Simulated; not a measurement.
# Fermi-contact shifts in NaFeH4SO6F

Wanted: contact shifts and dipolar anisotropies of 23Na, 19F and 1H in paramagnetic NaFeH4SO6F at 320 K.

Calculated with an electronic-structure code; DFT, PBEsol+U, plane-wave PAW, default files (PAW set soft_2), collinear spin, scalar-relativistic.

## (1) The structure

The cell holds 28 atoms: 2 Fe, 2 S, 2 Na, 2 F, 12 O and 8 H. Cell: a = 5.845 Å, b = 7.304 Å, c = 7.476 Å, α = 90.1°, β = 90.1°, γ = 112.6°.

The cell is a computed entry of the Materials Project; it need not be the form that is stable at ambient conditions. The atoms were relaxed beforehand at this level of theory at fixed cell, with all moments parallel.

## (2) The ferromagnetic state

The hyperfine field is read from the state with all Fe moments parallel, which stands for the saturated paramagnet. A Hubbard U holds the open shell closer to the ion than the plain functional does, which changes how much spin reaches the ligands.

Input file input.yaml:

```yaml
crystal:
  lattice:
    - [5.8451282682, 0.0, 0.0]
    - [-2.8117849101, 6.7415183707, 0.0]
    - [-0.0123349682, -0.0176177088, 7.4761546537]
  atoms:
    - { symbol: Fe, position: [0.5, 0.5, 0.5], spin: 4.0 }
    - { symbol: Fe, position: [0.5, 0.5, 0.0], spin: 4.0 }
    - { symbol: S, position: [0.3406446246, 0.803176211, 0.2497455617] }
    - { symbol: S, position: [0.6593553754, 0.196823789, 0.7502544383] }
    - { symbol: Na, position: [0.8633610998, 0.2911881006, 0.2495375283] }
    - { symbol: Na, position: [0.1366389002, 0.7088118994, 0.7504624717] }
    - { symbol: F, position: [0.6102865285, 0.4663032485, 0.2502124889] }
    - { symbol: F, position: [0.3897134715, 0.5336967515, 0.7497875111] }
    - { symbol: O, position: [0.1627709608, 0.2359853006, 0.4566056636] }
    - { symbol: O, position: [0.8365097022, 0.7638197634, 0.9565210969] }
    - { symbol: O, position: [0.8372290392, 0.7640146994, 0.5433943364] }
    - { symbol: O, position: [0.1634902978, 0.2361802366, 0.0434789031] }
    - { symbol: O, position: [0.7093112826, 0.3257003029, 0.9134937058] }
    - { symbol: O, position: [0.2904917267, 0.6735377126, 0.4119191129] }
    - { symbol: O, position: [0.2906887174, 0.6742996971, 0.0865062942] }
    - { symbol: O, position: [0.7095082733, 0.3264622874, 0.5880808871] }
    - { symbol: O, position: [0.5922079553, 0.9555636652, 0.2504833776] }
    - { symbol: O, position: [0.4077920447, 0.0444363348, 0.7495166224] }
    - { symbol: O, position: [0.1508215572, 0.8998972342, 0.2498610025] }
    - { symbol: O, position: [0.8491784428, 0.1001027658, 0.7501389975] }
    - { symbol: H, position: [0.0689014668, 0.1930162088, 0.929307204] }
    - { symbol: H, position: [0.9310221154, 0.8066950675, 0.4292933162] }
    - { symbol: H, position: [0.9310985332, 0.8069837912, 0.070692796] }
    - { symbol: H, position: [0.0689778846, 0.1933049325, 0.5707066838] }
    - { symbol: H, position: [0.194953898, 0.1209122744, 0.4114487415] }
    - { symbol: H, position: [0.8042626315, 0.8787467313, 0.9113143764] }
    - { symbol: H, position: [0.805046102, 0.8790877256, 0.5885512585] }
    - { symbol: H, position: [0.1957373685, 0.1212532687, 0.0886856236] }
magnetization:
  spin_polarized: true
kpoints:
  mp_grid: { grid: [4, 3, 3] }
scf:
  lower_state_search: "off"
  occupations: { method: fermi_dirac, width: 0.02 }
hamiltonian:
  xc: pbesol
  hubbard: [{ species: Fe, l: d, u_eff: 4 }]
output:
  efg:
    contact_densities: true
    quadrupole_moments_barn: { S: -0.0694, Na: 0.104, O: -0.02558, H: 0.00285783 }
  forces: false
  write_density: true
  write_potential: true
  elf: true
  volumetric_format: npy
```

Started as:

```
$ dft run input.yaml --threads 8 --pin off --max-ram 16384MiB --backend cpu --events-out ev --progress --plain --runs-dir out
```

Numbers of over 12 decimals in the logs are rounded to 6 here.

The program printed:

```text
[a pick of lines, long numbers rounded; other set-up, energy and force rows are left out]
Functional definition: PBEsol
Crystal: 28 atoms, lattice volume = 294.598 Å³
Basis set: ecut = 420 eV, 5791 PW (Γ)
Symmetry: 2 space group operations
Magnetic group: BNS 2.4 (UNI 4), of the structure as read, at distance tolerance 6.7e-5 Å
k-points: 19 of 36
Functional: x = pbesol(κ = 0.804, μ = 0.123457), c = pbesol(β = 0.046)
SCF iter   1: F=—  HF=-22129.335436 eV  |F-HF|=—  |Δ(HF+E_count)|=         —  Δρ=3.09e-1 (↑1.00e-1 ↓3.09e-1)  dr2=5.93e2  dr2_m=3.82e1  M=0.255 μB ∫|m|=0.917 μB  β_m=0.30  ethr=3.10e-3  ⟨swp⟩=5.9  Hψ=17497  notcnv=0  defer=97
preconditioner: auto → Kerker (q_TF=auto, 2.454 Å⁻¹)  [metal: Δε(μ)=0.005 eV  Ē_g=16.666 eV  σ=0.020 eV  W_gap=0.07  n_scr=70 (ndim 8)  ℏωp=24.1 eV  f_vac=0.034  D(μ)=10.15/eV (n_scr^D=74)]
SCF iter   2: F=—  HF=-22086.901316 eV  |F-HF|=—  |Δ(HF+E_count)|=    4.24e1  Δρ=7.24e-2 (↑6.84e-2 ↓7.24e-2)  dr2=3.86e1  dr2_m=5.67e-1  M=8.087 μB ∫|m|=8.122 μB  β_m=0.30  ethr=3.10e-3  ⟨swp⟩=4.1  Hψ=11596  notcnv=0  defer=873
preconditioner: auto → Resta (q_TF=auto, 2.454 Å⁻¹)  ε∞=3.7  [insulator: Δε(μ)=0.064 eV  Ē_g=12.801 eV  σ=0.020 eV  W_gap=0.67  n_scr=70 (ndim 8)  ℏωp=21.2 eV  f_vac=0.028  D(μ)=7.26/eV (n_scr^D=52)  ε∞_Penn≈3.7]
SCF iter   3: F=—  HF=-22078.310782 eV  |F-HF|=—  |Δ(HF+E_count)|=    8.59e0  Δρ=4.49e-2 (↑3.33e-2 ↓4.49e-2)  dr2=1.14e1  dr2_m=5.50e-1  M=8.000 μB ∫|m|=8.033 μB  β_m=0.30  ethr=3.10e-3  ⟨swp⟩=3.1  Hψ=8252  notcnv=0  defer=931
SCF iter   4: F=—  HF=-22077.073094 eV  |F-HF|=—  |Δ(HF+E_count)|=    1.24e0  Δρ=2.88e-2 (↑1.86e-2 ↓2.88e-2)  dr2=4.24e0  dr2_m=3.21e-1  M=8.000 μB ∫|m|=8.027 μB  β_m=0.50  ethr=3.10e-3  ⟨swp⟩=2.6  Hψ=8000  notcnv=0  defer=943
SCF iter   5: F=—  HF=-22077.390561 eV  |F-HF|=—  |Δ(HF+E_count)|=   3.17e-1  Δρ=1.02e-2 (↑6.76e-3 ↓1.02e-2)  dr2=7.36e-1  dr2_m=2.99e-2  M=8.000 μB ∫|m|=8.046 μB  β_m=0.61  ethr=2.72e-3  ⟨swp⟩=2.8  Hψ=5908  notcnv=0  defer=937
SCF iter   6: F=—  HF=-22077.416782 eV  |F-HF|=—  |Δ(HF+E_count)|=   2.62e-2  Δρ=2.30e-3 (↑2.15e-3 ↓2.30e-3)  dr2=7.04e-2  dr2_m=1.27e-3  M=8.000 μB ∫|m|=8.040 μB  β_m=0.74  ethr=4.72e-4  ⟨swp⟩=3.4  Hψ=8095  notcnv=0  defer=928
SCF iter   7: F=—  HF=-22077.417759 eV  |F-HF|=—  |Δ(HF+E_count)|=   9.77e-4  Δρ=1.75e-3 (↑1.69e-3 ↓1.75e-3)  dr2=2.74e-2  dr2_m=2.09e-4  M=8.000 μB ∫|m|=8.037 μB  β_m=0.69  ethr=4.52e-5  ⟨swp⟩=3.2  Hψ=7120  notcnv=0  defer=928
SCF iter   8: F=—  HF=-22077.415919 eV  |F-HF|=—  |Δ(HF+E_count)|=   1.84e-3  Δρ=6.38e-4 (↑4.97e-4 ↓6.38e-4)  dr2=3.94e-3  dr2_m=9.03e-5  M=8.000 μB ∫|m|=8.036 μB  β_m=0.84  ethr=1.75e-5  ⟨swp⟩=2.6  Hψ=6879  notcnv=0  defer=933
SCF iter   9: F=—  HF=-22077.418280 eV  |F-HF|=—  |Δ(HF+E_count)|=   2.36e-3  Δρ=4.07e-4 (↑2.70e-4 ↓4.07e-4)  dr2=7.50e-4  dr2_m=6.19e-5  M=8.000 μB ∫|m|=8.036 μB  β_m=0.84  ethr=2.53e-6  ⟨swp⟩=2.2  Hψ=7043  notcnv=0  defer=933
SCF iter  10: F=—  HF=-22077.418690 eV  |F-HF|=—  |Δ(HF+E_count)|=   4.11e-4  Δρ=3.10e-4 (↑1.41e-4 ↓3.10e-4)  dr2=2.05e-4  dr2_m=5.69e-5  M=8.000 μB ∫|m|=8.036 μB  β_m=0.92  ethr=4.81e-7  ⟨swp⟩=2.7  Hψ=6555  notcnv=0  defer=933
[...]
SCF iter  25: F=—  HF=-22077.425111 eV  |F-HF|=—  |Δ(HF+E_count)|=   4.15e-4  Δρ=2.33e-4 (↑3.93e-5 ↓2.33e-4)  dr2=5.58e-5  dr2_m=3.59e-5  M=8.000 μB ∫|m|=8.036 μB  β_m=0.60  ethr=1.52e-8  ⟨swp⟩=3.0  Hψ=7946  notcnv=0  defer=933
SCF iter  26: F=—  HF=-22077.425521 eV  |F-HF|=—  |Δ(HF+E_count)|=   4.11e-4  Δρ=1.71e-4 (↑4.08e-5 ↓1.71e-4)  dr2=3.65e-5  dr2_m=1.92e-5  M=8.000 μB ∫|m|=8.036 μB  β_m=0.77  ethr=1.52e-8  ⟨swp⟩=3.0  Hψ=9588  notcnv=0  defer=933
SCF iter  27: F=—  HF=-22077.425893 eV  |F-HF|=—  |Δ(HF+E_count)|=   3.72e-4  Δρ=1.09e-4 (↑4.10e-5 ↓1.09e-4)  dr2=1.44e-5  dr2_m=7.86e-6  M=8.000 μB ∫|m|=8.036 μB  β_m=0.96  ethr=1.52e-8  ⟨swp⟩=3.5  Hψ=9629  notcnv=0  defer=933
SCF iter  28: F=—  HF=-22077.425993 eV  |F-HF|=—  |Δ(HF+E_count)|=   9.96e-5  Δρ=8.89e-5 (↑6.15e-5 ↓8.89e-5)  dr2=3.34e-5  dr2_m=2.72e-6  M=8.000 μB ∫|m|=8.036 μB  β_m=0.93  ethr=9.20e-9  ⟨swp⟩=2.9  Hψ=7395  notcnv=0  defer=933
SCF iter  29: F=—  HF=-22077.426097 eV  |F-HF|=—  |Δ(HF+E_count)|=   1.04e-4  Δρ=4.00e-5 (↑2.58e-5 ↓4.00e-5)  dr2=5.23e-6  dr2_m=8.94e-7  M=8.000 μB ∫|m|=8.036 μB  β_m=0.94  ethr=9.20e-9  ⟨swp⟩=3.0  Hψ=8340  notcnv=0  defer=933
SCF iter  30: F=—  HF=-22077.426140 eV  |F-HF|=—  |Δ(HF+E_count)|=   4.31e-5  Δρ=5.06e-5 (↑2.89e-5 ↓5.06e-5)  dr2=6.79e-6  dr2_m=1.45e-6  M=8.000 μB ∫|m|=8.036 μB  β_m=0.80  ethr=3.35e-9  ⟨swp⟩=3.5  Hψ=9278  notcnv=0  defer=933
SCF iter  31: F=—  HF=-22077.426144 eV  |F-HF|=—  |Δ(HF+E_count)|=   4.49e-6  Δρ=3.38e-5 (↑4.81e-6 ↓3.38e-5)  dr2=1.20e-6  dr2_m=7.55e-7  M=8.000 μB ∫|m|=8.036 μB  β_m=0.90  ethr=3.35e-9  ⟨swp⟩=3.0  Hψ=8049  notcnv=0  defer=933
SCF iter  32: F=—  HF=-22077.426142 eV  |F-HF|=—  |Δ(HF+E_count)|=   2.64e-6  Δρ=3.49e-5 (↑1.01e-5 ↓3.49e-5)  dr2=1.37e-6  dr2_m=7.89e-7  M=8.000 μB ∫|m|=8.036 μB  β_m=0.67  ethr=7.72e-10  ⟨swp⟩=3.5  Hψ=9275  notcnv=0  defer=933
SCF iter  33: F=—  HF=-22077.426147 eV  |F-HF|=—  |Δ(HF+E_count)|=   5.35e-6  Δρ=1.33e-5 (↑4.44e-6 ↓1.33e-5)  dr2=2.42e-7  dr2_m=1.10e-7  M=8.000 μB ∫|m|=8.036 μB  β_m=0.65  ethr=7.72e-10  ⟨swp⟩=3.0  Hψ=7909  notcnv=0  defer=933
[...]
atom  10  O  V_zz =   -12.394502   η = 0.8199   by run symmetry: allowed   C_q = +7.6663 MHz
            electrostatic potential = -616.800668 V   contact ρ = 2140.916190 e/Å³   contact ρ_s (e/Å³): all electrons +0.367219, valence +0.393650
  atom  11  O  V_zz =   -12.409001   η = 0.8188   by run symmetry: allowed   C_q = +7.6752 MHz
            electrostatic potential = -616.805419 V   contact ρ = 2140.916614 e/Å³   contact ρ_s (e/Å³): all electrons +0.368031, valence +0.394375
  atom  12  O  V_zz =   -12.394502   η = 0.8199   by run symmetry: allowed   C_q = +7.6663 MHz
            electrostatic potential = -616.800668 V   contact ρ = 2140.916190 e/Å³   contact ρ_s (e/Å³): all electrons +0.367219, valence +0.393650
  atom  13  O  V_zz =   +13.495955   η = 0.2352   by run symmetry: allowed   C_q = -8.3475 MHz
            electrostatic potential = -617.814794 V   contact ρ = 2144.035473 e/Å³   contact ρ_s (e/Å³): all electrons +0.406511, valence +0.428720
  atom  14  O  V_zz =   +13.504883   η = 0.2326   by run symmetry: allowed   C_q = -8.3531 MHz
            electrostatic potential = -617.816332 V   contact ρ = 2144.037319 e/Å³   contact ρ_s (e/Å³): all electrons +0.408949, valence +0.430858
  atom  15  O  V_zz =   +13.495955   η = 0.2352   by run symmetry: allowed   C_q = -8.3475 MHz
            electrostatic potential = -617.814794 V   contact ρ = 2144.035473 e/Å³   contact ρ_s (e/Å³): all electrons +0.406511, valence +0.428720
  atom  16  O  V_zz =   +13.504883   η = 0.2326   by run symmetry: allowed   C_q = -8.3531 MHz
            electrostatic potential = -617.816332 V   contact ρ = 2144.037319 e/Å³   contact ρ_s (e/Å³): all electrons +0.408949, valence +0.430858
  atom  17  O  V_zz =   +12.778185   η = 0.0614   by run symmetry: allowed   C_q = -7.9036 MHz
            electrostatic potential = -618.163711 V   contact ρ = 2144.534084 e/Å³   contact ρ_s (e/Å³): all electrons +0.001726, valence +0.001858
  atom  18  O  V_zz =   +12.778185   η = 0.0614   by run symmetry: allowed   C_q = -7.9036 MHz
            electrostatic potential = -618.163711 V   contact ρ = 2144.534084 e/Å³   contact ρ_s (e/Å³): all electrons +0.001726, valence +0.001858
  atom  19  O  V_zz =   +13.183947   η = 0.0972   by run symmetry: allowed   C_q = -8.1546 MHz
            electrostatic potential = -617.534203 V   contact ρ = 2144.301823 e/Å³   contact ρ_s (e/Å³): all electrons +0.058885, valence +0.071144
  atom  20  O  V_zz =   +13.183947   η = 0.0972   by run symmetry: allowed   C_q = -8.1546 MHz
            electrostatic potential = -617.534203 V   contact ρ = 2144.301823 e/Å³   contact ρ_s (e/Å³): all electrons +0.058885, valence +0.071144
  atom  21  H  V_zz =    +3.068814   η = 0.1307   by run symmetry: allowed   C_q = +0.2121 MHz
            electrostatic potential = -35.323227 V   contact ρ = 2.710682 e/Å³   contact ρ_s (e/Å³): all electrons +0.003714, valence +0.003712
  atom  22  H  V_zz =    +3.085398   η = 0.1298   by run symmetry: allowed   C_q = +0.2132 MHz
            electrostatic potential = -35.327891 V   contact ρ = 2.713845 e/Å³   contact ρ_s (e/Å³): all electrons +0.003750, valence +0.003748
  atom  23  H  V_zz =    +3.068814   η = 0.1307   by run symmetry: allowed   C_q = +0.2121 MHz
            electrostatic potential = -35.323227 V   contact ρ = 2.710682 e/Å³   contact ρ_s (e/Å³): all electrons +0.003714, valence +0.003712
  atom  24  H  V_zz =    +3.085398   η = 0.1298   by run symmetry: allowed   C_q = +0.2132 MHz
            electrostatic potential = -35.327891 V   contact ρ = 2.713845 e/Å³   contact ρ_s (e/Å³): all electrons +0.003750, valence +0.003748
  atom  25  H  V_zz =    +3.469392   η = 0.1196   by run symmetry: allowed   C_q = +0.2397 MHz
            electrostatic potential = -35.319496 V   contact ρ = 2.802116 e/Å³   contact ρ_s (e/Å³): all electrons -0.000743, valence -0.000745
  atom  26  H  V_zz =    +3.470289   η = 0.1189   by run symmetry: allowed   C_q = +0.2398 MHz
            electrostatic potential = -35.311079 V   contact ρ = 2.802091 e/Å³   contact ρ_s (e/Å³): all electrons -0.000485, valence -0.000487
  atom  27  H  V_zz =    +3.469392   η = 0.1196   by run symmetry: allowed   C_q = +0.2397 MHz
            electrostatic potential = -35.319496 V   contact ρ = 2.802116 e/Å³   contact ρ_s (e/Å³): all electrons -0.000743, valence -0.000745
  atom  28  H  V_zz =    +3.470289   η = 0.1189   by run symmetry: allowed   C_q = +0.2398 MHz
            electrostatic potential = -35.311079 V   contact ρ = 2.802091 e/Å³   contact ρ_s (e/Å³): all electrons -0.000485, valence -0.000487
--- Band table (eV; the first three rows and the last of 38) ---
  k-point 0 ↑: bands = ["-84.4517", "-84.4459", "-51.7188", "-51.7108", "-50.2538", "-50.2515", "-49.9160", "-49.9039", "-46.0983", "-46.0983", "-20.0626", "-20.0247", "-19.2298", "-19.0718", "-18.2016", "-18.2013", "-18.1986", "-18.1935", "-18.1460", "-18.1280", "-16.9959", "-16.8798", "-16.7807", "-16.7001", "-15.8673", "-15.8569", "-15.8547", "-15.8531", "-15.8131", "-15.7674", "-6.2381", "-6.1804", "-5.0662", "-4 [...]
  k-point 1 ↑: bands = ["-84.4517", "-84.4459", "-51.7186", "-51.7110", "-50.2538", "-50.2515", "-49.9160", "-49.9040", "-46.0983", "-46.0983", "-20.0533", "-20.0343", "-19.1922", "-19.1133", "-18.2027", "-18.2024", "-18.1935", "-18.1911", "-18.1418", "-18.1329", "-16.9723", "-16.9165", "-16.7566", "-16.7184", "-15.8658", "-15.8654", "-15.8562", "-15.8344", "-15.8116", "-15.7754", "-6.2135", "-6.1824", "-5.0554", "-4 [...]
  k-point 2 ↑: bands = ["-84.4517", "-84.4459", "-51.7188", "-51.7108", "-50.2538", "-50.2515", "-49.9160", "-49.9039", "-46.0983", "-46.0983", "-20.0541", "-20.0343", "-19.2299", "-19.0718", "-18.1985", "-18.1975", "-18.1972", "-18.1945", "-18.1442", "-18.1304", "-16.9879", "-16.8507", "-16.8008", "-16.7308", "-15.8798", "-15.8560", "-15.8536", "-15.8511", "-15.8155", "-15.7493", "-6.3909", "-6.0627", "-4.9948", "-4 [...]
  k-point 18 ↓: bands = ["-80.1929", "-80.1872", "-46.8800", "-46.8737", "-46.3376", "-46.3353", "-46.1796", "-46.1707", "-46.0980", "-46.0980", "-20.0186", "-20.0124", "-19.0021", "-18.9587", "-18.2015", "-18.2012", "-18.1920", "-18.1908", "-18.1156", "-18.1139", "-16.9615", "-16.8693", "-16.7361", "-16.6916", "-15.8478", "-15.8441", "-15.8013", "-15.7958", "-15.7908", "-15.7306", "-6.2037", "-6.0423", "-4.9644", "- [...]
Occupation matrices written to <dir>
[key lines of the parts left out:]
SCF converged after 34 iterations
Magnetization: 8.0000 μB (82.0000 up, 74.0000 down)
Free energy (F): -22077.426148 eV
Fermi energy:    5.254678 eV
```

It took 44 s on 8 threads of Arm Neoverse V1, shared host; peak memory 2.3 GiB; 5.7 min of CPU time.

The cell holds 8.00 μB on 2 Fe, so S = 2.00. The contact field is B = (2μ₀/3) μB ρ_s, 7.769 T for 1 e/Å³, and A_iso = γB/(2πS) sums over all ions. The valence part leaves out the polarisation of the shells that the files keep in the core (H has none; for Li and Na most or all inner electrons count as valence):

| site | atom | atoms in cell | links to Fe | field (T) | valence part (T) | A_iso (MHz) |
| --- | --- | --- | --- | --- | --- | --- |
| Na | 5 | 2 | 4 Fe through links of 93° (2) and 112 to 114° (4) | 0.0756 | 0.0736 | 0.426 |
| F | 7 | 2 | bonded to 2 Fe at 2.02 Å | 6.21 | 7.62 | 124 |
| H(1) | 21 | 2 | 1 Fe through links of 110° (1) | 0.0289 | 0.0288 | 0.614 |
| H(2) | 22 | 2 | 1 Fe through links of 111° (1) | 0.0291 | 0.0291 | 0.620 |
| H(3) | 25 | 2 | 1 Fe through links of 113° (1) | -0.00577 | -0.00579 | -0.123 |
| H(4) | 26 | 2 | 1 Fe through links of 114° (1) | -0.00377 | -0.00378 | -0.0802 |
| O(1) | 9 | 4 | bonded to 1 Fe at 2.19 Å | 2.86 | 3.06 | -8.26 |
| O(2) | 13 | 2 | bonded to 1 Fe at 2.18 Å | 3.16 | 3.33 | -9.12 |
| O(3) | 14 | 2 | bonded to 1 Fe at 2.18 Å | 3.18 | 3.35 | -9.17 |
| O(4) | 17 | 2 | no Fe within 3.2 Å | 0.0134 | 0.0144 | -0.0387 |
| O(5) | 19 | 2 | no Fe within 3.2 Å | 0.458 | 0.553 | -1.32 |
| S | 3 | 2 | no Fe within 3.2 Å | 0.916 | 0.936 | 1.50 |

Spin density in the ab plane at fractional z = 0.250, with atoms of S and Na and F and O within 0.2 Å of it.

Values in e/Å³, 19 rows by 16 columns, each cell a mean:
```
0.00 0.00 0.01 0.00 0.00 0.00 0.00 0.00 0.00 0.00 0.00 0.00 0.00 0.00 0.00 0.00
0.00 0.00 0.01 0.01 0.00 0.00 0.00 0.00 0.00 0.00 0.00 0.00 0.00 0.00 0.00 0.00
0.00 0.00 0.01 0.01 0.00 0.00 0.00 0.00 0.00 0.00 0.00 0.00 0.00 0.00 0.00 0.00
0.00 0.00 0.00 0.00 0.00 0.00 0.00 0.00 0.00 0.00 0.00 0.00 0.00 0.00 0.00 0.00
0.00 0.00 0.00 0.00 0.01 0.00 0.00 0.00 0.00 0.00 0.00 0.00 0.00 0.00 0.00 0.00
0.00 0.00 0.00 0.00 0.00 0.00 0.00 0.00 0.00 0.00 0.00 0.00 0.00 0.00 0.00 0.00
0.00 0.00 0.00 0.00 0.00 0.00 0.00 0.00 0.00 0.00 0.00 0.00 0.00 0.00 0.00 0.00
0.00 0.00 0.00 0.00 0.00 0.00 0.00 0.00 0.00 0.00 0.00 0.00 0.00 0.00 0.00 0.00
0.00 0.00 0.00 0.00 0.00 0.00 0.00 0.00 0.00 0.03 0.05 0.02 0.00 0.00 0.00 0.00
0.00 0.00 0.00 0.00 0.00 0.00 0.00 0.00 0.02 0.13 0.13 0.03 0.00 0.00 0.00 0.00
0.00 0.00 0.00 0.00 0.00 0.00 0.00 0.00 0.04 0.12 0.07 0.01 0.00 0.00 0.00 0.00
0.00 0.00 0.00 0.00 0.00 0.00 0.00 0.00 0.01 0.03 0.01 0.00 0.00 0.00 0.00 0.00
0.00 0.00 0.00 0.00 0.00 0.00 0.00 0.00 0.00 0.00 0.00 0.00 0.00 0.00 0.00 0.00
0.00 0.00 0.00 0.00 0.00 0.00 0.00 0.00 0.00 0.00 0.00 0.00 0.00 0.00 0.00 0.00
0.00 0.00 0.00 0.00 0.00 0.00 0.00 0.00 0.00 0.00 0.00 0.00 0.00 0.00 0.00 0.00
0.00 0.00 0.00 0.00 0.00 0.00 0.00 0.00 0.00 0.00 0.00 0.00 0.00 0.00 0.00 0.00
0.00 0.00 0.00 0.00 0.00 0.00 0.00 0.00 0.00 0.00 0.00 0.00 0.00 0.00 0.00 0.00
0.00 0.00 0.00 0.00 0.00 0.00 0.00 0.00 0.00 0.00 0.00 0.00 0.00 0.00 0.00 0.00
0.00 0.00 0.00 0.00 0.00 0.00 0.00 0.00 0.00 0.00 0.00 0.00 0.00 0.00 0.00 0.00
```
Columns run along a (5.8 Å), rows up along b (7.3 Å). Atoms in or near the plane, at fractional coordinates: S at (0.34, 0.80), Na at (0.86, 0.29), F at (0.61, 0.47), O at (0.59, 0.96), O at (0.15, 0.90).

(Continued in part 2 of 2.)

[Logs are printed without paths, hosts, clocks, repeated set-up lines and the standing remarks that a program may print on its own settings, such as how far it seeks lower states.]

[Hosts, paths, dates, database ids (printed as entryN), source tags and the programs' standing remarks are cut or masked in the printed files.]
